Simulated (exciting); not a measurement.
# S K-edge absorption of BeS, all-electron BSE

Aim: the S K absorption edge of BeS with the electron–hole interaction treated explicitly, and what each term of the kernel does.

Program: exciting sodium. Level of theory: X-ray absorption, core-level Bethe-Salpeter equation, exchange and statically screened direct term, Tamm-Dancoff, all-electron LAPW+lo PBEsol. Results are calculated unless marked as measured.

The database entry behind the starting cell differs from later determinations by our own check (0.1 to 0.3 % short, probably kX units), so it need not match the best structure at ambient conditions.

**1. The structure**

Symmetry: F-43m, No. 216, cubic system. The conventional cell has a = 4.850 Å, b = 4.850 Å, c = 4.850 Å, α = 90.00°, β = 90.00°, γ = 90.00°. S has 4 Be at 2.10 Å nearest. Be has 4 S at 2.10 Å nearest. Farther neighbours and most contacts between anions are not listed.

As a file:

```cif
data_structure
_symmetry_space_group_name_H-M 'F-43m'
_symmetry_Int_Tables_number 216
_cell_length_a 4.8500
_cell_length_b 4.8500
_cell_length_c 4.8500
_cell_angle_alpha 90.000
_cell_angle_beta 90.000
_cell_angle_gamma 90.000
_cell_volume 114.08
loop_
_atom_site_label
_atom_site_type_symbol
_atom_site_symmetry_multiplicity
_atom_site_Wyckoff_symbol
_atom_site_fract_x
_atom_site_fract_y
_atom_site_fract_z
_atom_site_occupancy
S1 S 4 c 0.25000 0.25000 0.25000 1
Be1 Be 4 a 0.00000 0.00000 0.00000 1
```

Differences between curves are given as r.m.s. difference over r.m.s. height.

**2. The self-consistent potential**

The species files are the program's own, with muffin-tin radii set in the input.

input.xml

```
<input>
  <title>BeS</title>
  <structure speciespath="." autormt="false" epslat="1.0e-5">
    <crystal>
      <basevect>0.0000000000 4.5825858514 4.5825858514</basevect>
      <basevect>4.5825858514 0.0000000000 4.5825858514</basevect>
      <basevect>4.5825858514 4.5825858514 0.0000000000</basevect>
    </crystal>
    <species speciesfile="S.xml" rmt="2.226">
      <atom coord="0.7500000000 0.7500000000 0.7500000000"/>
    </species>
    <species speciesfile="Be.xml" rmt="1.624">
      <atom coord="0.0000000000 0.0000000000 0.0000000000"/>
    </species>
  </structure>
  <groundstate do="fromscratch" xctype="GGA_PBE_SOL" ngridk="5 5 5" rgkmax="7" gmaxvr="14" nempty="8" swidth="0.001" maxscl="100" epsengy="1e-5"/>
</input>
```

Command:

```bash
OMP_NUM_THREADS=1 mpirun -n 2 exciting
```

Numbers of over 12 decimals in the logs are rounded to 6 here.

What it wrote:

```text
EXCITING SODIUM started
********************************************************************************
* Ground-state run starting from atomic densities                              *
********************************************************************************
+ Starting initialization                                                      +
 Lattice vectors (cartesian) :
      0.0000000000      4.5825858514      4.5825858514
      4.5825858514      0.0000000000      4.5825858514
      4.5825858514      4.5825858514      0.0000000000
 Reciprocal lattice vectors (cartesian) :
     -0.6855502015      0.6855502015      0.6855502015
      0.6855502015     -0.6855502015      0.6855502015
      0.6855502015      0.6855502015     -0.6855502015
 Unit cell volume                           :     192.4694589029
 Brillouin zone volume                      :       1.2887770083
 Species :    1 (S)
     parameters loaded from                 :    S.xml
     name                                   :    sulphur
     nuclear charge                         :     -16.00000000
     electronic charge                      :      16.00000000
     atomic mass                            :   58452.74216000
     muffin-tin radius                      :       2.22600000
     # of radial points in muffin-tin       :     300
     atomic positions (lattice) :
       1 :   0.00000000  0.00000000  0.00000000
 Species :    2 (Be)
     parameters loaded from                 :    Be.xml
     name                                   :    beryllium
     nuclear charge                         :      -4.00000000
     electronic charge                      :       4.00000000
     atomic mass                            :   16428.20279000
     muffin-tin radius                      :       1.62400000
     # of radial points in muffin-tin       :     250
     atomic positions (lattice) :
       1 :   0.25000000  0.25000000  0.25000000
 Total number of atoms per unit cell        :       2
 Spin treatment                             :    spin-unpolarised
 Number of Bravais lattice symmetries       :      48
 Number of crystal symmetries               :      24
 k-point grid                               :       5    5    5
 Total number of k-points                   :      14
 k-point set is reduced with crystal symmetries
 R^MT_min * |G+k|_max (rgkmax)              :       7.00000000
 Species with R^MT_min                      :       2 (Be)
 Maximum |G+k| for APW functions            :       4.31034483
 Maximum |G| for potential and density      :      14.00000000
 G-vector grid sizes                        :      30    30    30
 Total number of G-vectors                  :    8873
 Maximum angular momentum used for
     APW functions                          :       8
     computing H and O matrix elements      :       8
     potential and density                  :       8
     inner part of muffin-tin               :       2
 Total nuclear charge                       :     -20.00000000
 Total electronic charge                    :      20.00000000
 Total core charge                          :      12.00000000
 Total valence charge                       :       8.00000000
 Number of empty states                     :       8
 Total number of valence states             :      13
 Maximum Hamiltonian size                   :     279
 Maximum number of plane-waves              :     274
 Total number of local-orbitals             :       5
 Exchange-correlation type                  :      22
     PBEsol, Phys. Rev. Lett. 100, 136406 (2008)
     Generalised gradient approximation (GGA)
 Smearing scheme                            :    Gaussian
 Smearing width                             :       0.00100000
 Using multisecant Broyden potential mixing
+ Ending initialization                                                        +
********************************************************************************
* Groundstate module started                                                   *
********************************************************************************
 Output level for this task is set to normal
+ Self-consistent loop started                                                 +
 Density and potential initialised from atomic data
+ SCF iteration number :    1                                                  +
 Total energy                               :      -414.45094183
 _______________________________________________________________
 Fermi energy                               :         0.18301912
 Kinetic energy                             :       414.11356069
 Coulomb energy                             :      -800.69384964
 Exchange energy                            :       -26.99337278
 Correlation energy                         :        -0.87728010
 DOS at Fermi energy (states/Ha/cell)       :         0.00000000
 Electron charges :
     core                                   :        12.00000000
     core leakage                           :         0.00298785
     valence                                :         8.00000000
     interstitial                           :         2.55278352
     charge in muffin-tin spheres :
                  atom     1     S          :        14.84604965
                  atom     2    Be          :         2.60116682
     total charge in muffin-tins            :        17.44721648
     total charge                           :        20.00000000
 Estimated fundamental gap                  :         0.13157760
        valence-band maximum at    1      0.0000  0.0000  0.0000
     conduction-band minimum at   10      0.4000  0.4000  0.0000
[... further iterations ...]
| Convergence targets achieved. Performing final SCF iteration                 +
 Total energy                               :      -413.32836306
 _______________________________________________________________
 Fermi energy                               :         0.20346733
 Kinetic energy                             :       414.81171349
 Coulomb energy                             :      -800.30924039
 Exchange energy                            :       -26.95257475
 Correlation energy                         :        -0.87826140
 DOS at Fermi energy (states/Ha/cell)       :         0.00000000
 Electron charges :
     core                                   :        12.00000000
     core leakage                           :         0.00298449
     valence                                :         8.00000000
     interstitial                           :         2.63131532
     charge in muffin-tin spheres :
                  atom     1     S          :        14.78005005
                  atom     2    Be          :         2.58863463
     total charge in muffin-tins            :        17.36868468
     total charge                           :        20.00000000
 Estimated fundamental gap                  :         0.11882847
        valence-band maximum at    1      0.0000  0.0000  0.0000
     conduction-band minimum at   10      0.4000  0.4000  0.0000
+ Self-consistent loop stopped                                                 +
 STATE.OUT is written
********************************************************************************
* Groundstate module stopped                                                   *
********************************************************************************
 Total time spent (seconds)                 :        11.24
| EXCITING SODIUM stopped                                                      =
```

The job ended after 12 s (2 MPI ranks of Arm Neoverse V1, shared host).

The mesh shows a gap of 3.23 eV. Core levels (Dirac, from the valence top):

```tsv
atom	level	energy (eV)
S	1s1/2	-2394.0
S	2s1/2	-203.9
S	2p1/2	-149.8
S	2p3/2	-148.5
Be	1s1/2	-98.2
```

**3. A richer basis for the empty states**

Each species file gets more local orbitals, built from u and its energy derivative at 0.15 Ha and u at 0.9 Ha.

input.xml is that of step 2.

SPECIES.xml, added lines

```
<lo l="L">  <!-- L = 0, 1, 2 -->
  <wf matchingOrder="0" trialEnergy="0.1500" searchE="false"/>
  <wf matchingOrder="1" trialEnergy="0.1500" searchE="false"/>
  <wf matchingOrder="0" trialEnergy="0.9000" searchE="false"/>
</lo>
```

Command:

```bash
OMP_NUM_THREADS=1 mpirun -n 2 exciting
```

What it wrote:

```text
EXCITING SODIUM started
********************************************************************************
* Ground-state run starting from atomic densities                              *
********************************************************************************
+ Starting initialization                                                      +
[... lattice and species ...]
 Spin treatment                             :    spin-unpolarised
 Number of Bravais lattice symmetries       :      48
[...]
valence-band maximum at    1      0.0000  0.0000  0.0000
     conduction-band minimum at   10      0.4000  0.4000  0.0000
+ Self-consistent loop stopped                                                 +
 STATE.OUT is written
********************************************************************************
* Groundstate module stopped                                                   *
********************************************************************************
 Total time spent (seconds)                 :        11.52
| EXCITING SODIUM stopped                                                      =
[key lines of the parts left out:]
Total energy                               :      -413.32853184
Fermi energy                               :         0.20377212
```

It took 14 s on 2 MPI ranks.

Against the first ground state the total energy moves by -2 meV an atom and the gap by -0.01 eV.

**4. Screening, kernels and BSE for S atom 1**

The absorber has 4 Be at 2.10 Å (tetrahedral, site symmetry -43m).

input.xml: that of step 3 with these lines changed.

```diff
@@ -15,3 +15,20 @@
   </structure>
-  <groundstate do="fromscratch" xctype="GGA_PBE_SOL" ngridk="5 5 5" rgkmax="7" gmaxvr="14" nempty="8" swidth="0.001" maxscl="100" epsengy="1e-5"/>
+  <groundstate do="skip" xctype="GGA_PBE_SOL" ngridk="5 5 5" rgkmax="7" gmaxvr="14" nempty="8" swidth="0.001" maxscl="100" epsengy="1e-5"/>
+  <xs xstype="BSE" ngridk="6 6 6" ngridq="6 6 6" vkloff="0.097 0.273 0.493" rgkmax="7" nempty="17" gqmax="3" lmaxapwwf="5" lmaxemat="2" broad="0.01654" tevout="true">
+    <energywindow intv="87.652 89.269" points="439"/>
+    <screening screentype="full" nempty="32"/>
+    <BSE xas="true" xasspecies="1" xasatom="1" xasedge="K" bsetype="singlet" nstlxas="1 13"/>
+    <qpointset>
+      <qpoint>0 0 0</qpoint>
+    </qpointset>
+    <plan>
+      <doonly task="xsgeneigvec"/>
+      <doonly task="writepmatxs"/>
+      <doonly task="scrgeneigvec"/>
+      <doonly task="scrwritepmat"/>
+      <doonly task="screen"/>
+      <doonly task="scrcoulint"/>
+      <doonly task="exccoulint"/>
+    </plan>
+  </xs>
 </input>
```

input.xml for the last start (plan only)

```
  <plan>
    <doonly task="bse"/>
  </plan>
```

Command:

```bash
OMP_NUM_THREADS=1 mpirun -n 2 exciting
OMP_NUM_THREADS=2 exciting
```

What it wrote:

```text
| EXCITING SODIUM started for task xsgeneigvec ( 301)                          =
One-shot GS runs for BSE calculations
One-shot GS runs for k+qmt/2 grids
Info(xsgeneigvec): Generating eigenvectors for Q-point      1
Info(xsgeneigvec): Generation of eigenvectors finished
| EXCITING SODIUM started for task writepmatxs ( 320)                          =
Info(writepmatxs): Momentum matrix elements finished
| EXCITING SODIUM started for task scrgeneigvec ( 401)                         =
One-shot GS runs for BSE calculations
One-shot GS runs for k+qmt/2 grids
Info(xsgeneigvec): Generating eigenvectors for Q-point      1
Using screening GS parameters.
Info(xsgeneigvec): Generation of eigenvectors finished
| EXCITING SODIUM started for task scrwritepmat ( 420)                         =
Info(writepmatxs): Momentum matrix elements finished
Info(scrwritepmat): Momentum matrix elements for screening finished
| EXCITING SODIUM started for task screen ( 430)                               =
Info(screenlauncher): Calculating screening for unshifted q-grid.
Info(screenlauncher): Number of q points:      22
Info(screenlauncher): lowest (partially)  unoccupied state:      5
Info(screenlauncher): highest (partially) occupied state  :      4
Info(screenlauncher): number of occupied states considered:    4
Info(screenlauncher): number of unoccupied states considered:   33
Info(screenlauncher): Starting loop over q-points
Info(screenlauncher): Screening for unshifted q-grid finished
Info(screenlauncher): Screening finished
| EXCITING SODIUM started for task scrcoulint ( 440)                           =
Info(scrcoulintlauncher): Setting up screened Coulomb interaction matrix W.
Info(scrcoulintlauncher): Using momentum transfer vectors from list :   1 to  1
Info(scrcoulintlauncher): Calculating screened Coulomb interaction matrix W
Info(scrcoulintlauncher): Momentum transfer list index: iqmt=  1
Info(scrcoulintlauncher): Momentum transfer: vqmtl=   0.000   0.000   0.000
Info(scrcoulintlauncher): Calculating RR block of W
Info(scrcoulint): Inspecting occupations...
Info(setranges_modxs): Number of non-reduced k-points:      216
Info(setranges_modxs): Number of states considered:       22
Info(setranges_modxs): Number of (partially) occupied states:       10
Info(setranges_modxs): Highest (partially) occupied states:        4
Info(setranges_modxs): Number of (partially) unoccupied states:       18
Info(setranges_modxs): Lowest (partially) unoccupied states:        5
Info(scrcoulint): Selecting transitions...
Info(select_transitions): Inspecting transitions in the  band interval:
  lowest occupied state:   1
  highest occupied state:   2
  lowest unoccupied state:   5
  highest unoccupied state:  17
  Opening gap with a scissor of:      0.000/H      0.000/eV
Info(select_transitions): Number of participating transitions:    5616
Info(scrcoulint): Size of file SCCLI will be about     0.236075 GB
Info(scrcoulint): Using q-grid
Info(scrcoulint): Number of reduced q-points:     22
Info(scrcoulint): Number of non-reduced q-points:    216
Info(scrcoulint): Calculating W(G1,G2,qr) fourier coefficients
Info(scrcoulint): Calculating W matrix elements
Info(scrcoulintlauncher): Screened coulomb interaction finished for iqmt=   1
| EXCITING SODIUM started for task exccoulint ( 441)                           =
Info(exccoulintlauncher): Setting up exchange interaction matrix V.
Info(exccoulintlauncher): Using momentum transfer vectors from list :   1 to  1
Info(exccoulintlauncher):Calculating exchange interaction matrix V
Info(exccoulintlauncher): Momentum transfer list index: iqmt=  1
Info(exccoulintlauncher): Momentum transfer: vqmtl=   0.000   0.000   0.000
Info(exccoulintlauncher): Calculating RR block of V
Info(exccoulint): Inspecting occupations...
Info(setranges_modxs): Number of non-reduced k-points:      216
Info(setranges_modxs): Number of states considered:       22
Info(setranges_modxs): Number of (partially) occupied states:       10
Info(setranges_modxs): Highest (partially) occupied states:        4
Info(setranges_modxs): Number of (partially) unoccupied states:       18
Info(setranges_modxs): Lowest (partially) unoccupied states:        5
Info(exccoulint): Selecting transitions...
Info(select_transitions): Inspecting transitions in the  band interval:
  lowest occupied state:   1
  highest occupied state:   2
  lowest unoccupied state:   5
  highest unoccupied state:  17
  Opening gap with a scissor of:      0.000/H      0.000/eV
Info(select_transitions): Number of participating transitions:    5616
Info(exccoulint): Size of file EXCLI will be about     0.236075 GB
Info(exccoulint): Generating plane wave matrix elements for momentum transfer iqmt=   1
  Timing (in seconds)	   :     533.688
Info(exccoulint): Generating V matrix elements
Info(exccoulint): Zeroing Coulomb potential at G+qmt index:  1
Info(exccoulintlauncher): Exchange interaction finished for iqmt=   1
| EXCITING SODIUM started for task bse ( 445)                                  =
Info(bselauncher): Init time:    0.307753
Info(bselauncher): Setting up and diagonalizing BSE Hamiltonian.
Info(bselauncher): Using momentum transfer vectors from list :   1 to  1
Info(bselauncher): Distributing qmt-points over   1 processes.
Info(bselauncher): BSE type: singlet
Info(bselauncher): Momentum transfer list index: iqmt=  1
Info(bselauncher): Momentum transfer: vqmtl=   0.000   0.000   0.000
Info(bse): Inspecting occupations...
Info(setranges_modxs): Number of non-reduced k-points:      216
Info(setranges_modxs): Number of states considered:       22
Info(setranges_modxs): Number of (partially) occupied states:       10
Info(setranges_modxs): Highest (partially) occupied states:        4
Info(setranges_modxs): Number of (partially) unoccupied states:       18
Info(setranges_modxs): Lowest (partially) unoccupied states:        5
Info(select_transitions): Inspecting transitions in the  band interval:
  lowest occupied state:   1
  highest occupied state:   2
  lowest unoccupied state:   5
  highest unoccupied state:  17
  Opening gap with a scissor of:      0.000/H      0.000/eV
Info(select_transitions): Number of participating transitions:    5616
Info(bse): Selecting transitions...
Info(bse):bsegap (eV):  2397.008694
Info(bse): Assembling BSE matrix
  RR/RA blocks of global BSE-Hamiltonian:
  Size of the Hamiltonian:    5616
  Number of k-points:     216
  Distributing matrix to   1 processes
  Local matrix shape   5616 x  5616
Info(bse): max local RAM needed for BSE matrices ~     0.469975 GB
Info(setup_bse_block): Setting up RR part of hamiltonian
Info(setup_bse_block): Singlet spin state
Info(bse): Diagonalizing RR Hamiltonian (TDA)
Info(bse): Invoking Lapack routine ZHEEVR
      5616 eigen solutions found in the interval:
         i1=       1 i2=    5616
Info(bse): Writing excition energies and oscillator strengths to text file.
Info(makespectrum_dist): Making spectrum using formula for coupling with time reversed AR basis.
Info(makespectrum_dist): Using formalism for vanishing momentum transfer.
Info(writederived): Writing quantities derived from the macroscopic dielectric function.
Info(bselauncher): Spectrum finished for iqmt=  1
Info(bselauncher): All done for BSE type singlet
```

It took 32 min on 2 MPI ranks.

Wall time by task: xsgeneigvec 7.7 s, writepmatxs 12 s, scrgeneigvec 8.1 s, scrwritepmat 2.5 s, screen 3 min, scrcoulint 16 min, exccoulint 8.9 min, bse 2.6 min.

The S K spectrum of S atom 1 (energy from the Kohn–Sham onset, core level to the lowest empty state found on the meshes used, 2397.01 eV; the shifted mesh sets it, since it comes nearer the band minimum than the ground-state mesh; Im ε scaled to the maximum of the singlet run; cut below the end of the band set):

```tsv
E (eV)	Im ε
-3.5	0.02
-3.0	0.03
-2.5	0.04
-2.0	0.05
-1.5	0.06
-1.0	0.09
-0.5	0.15
0.0	0.29
0.5	0.57
1.0	0.79
1.5	0.89
2.0	0.99
2.5	0.96
3.0	0.82
3.5	0.75
4.0	0.71
4.5	0.65
5.0	0.57
5.5	0.51
6.0	0.47
6.5	0.48
7.0	0.45
7.5	0.42
8.0	0.41
8.5	0.39
9.0	0.40
9.5	0.37
10.0	0.34
10.5	0.33
11.0	0.32
11.5	0.30
12.0	0.29
12.5	0.35
13.0	0.40
13.5	0.35
14.0	0.33
14.5	0.30
15.0	0.25
15.5	0.21
16.0	0.19
16.5	0.19
17.0	0.17
17.5	0.17
```

Maxima (height): 2.2 eV (1.00), 6.6 eV (0.48) and 13.0 eV (0.40).

The Hamiltonian has 5616 rows. The lowest groups of eigenvalues and the brightest ones, on the scale above. Core spinors bring spin-forbidden partners, so dark means forbidden by spin or by symmetry, and the shifted mesh splits states that symmetry would keep together:

```tsv
energy (eV)	states within 10 meV	relative strength
-0.458	2	0.0068
-0.354	2	0.022
-0.314	2	0.0021
-0.158	2	0.013
-0.084	2	0.10
-0.019	2	0.049
0.689	4	1.00
0.745	2	0.65
0.813	2	0.61
0.949	4	0.62
1.226	4	0.79
1.925	4	0.99
4.588	6	0.67
```

[end of part 1 of 2]

[Banner, clock and machine lines of the logs are left out without a mark of their own.]

[Logs are printed without paths, hosts, clocks, repeated set-up lines and the standing remarks that a program may print on its own settings, such as how far it seeks lower states.]

[Hosts, paths, dates, database ids (printed as entryN), source tags and the programs' standing remarks are cut or masked in the printed files.]
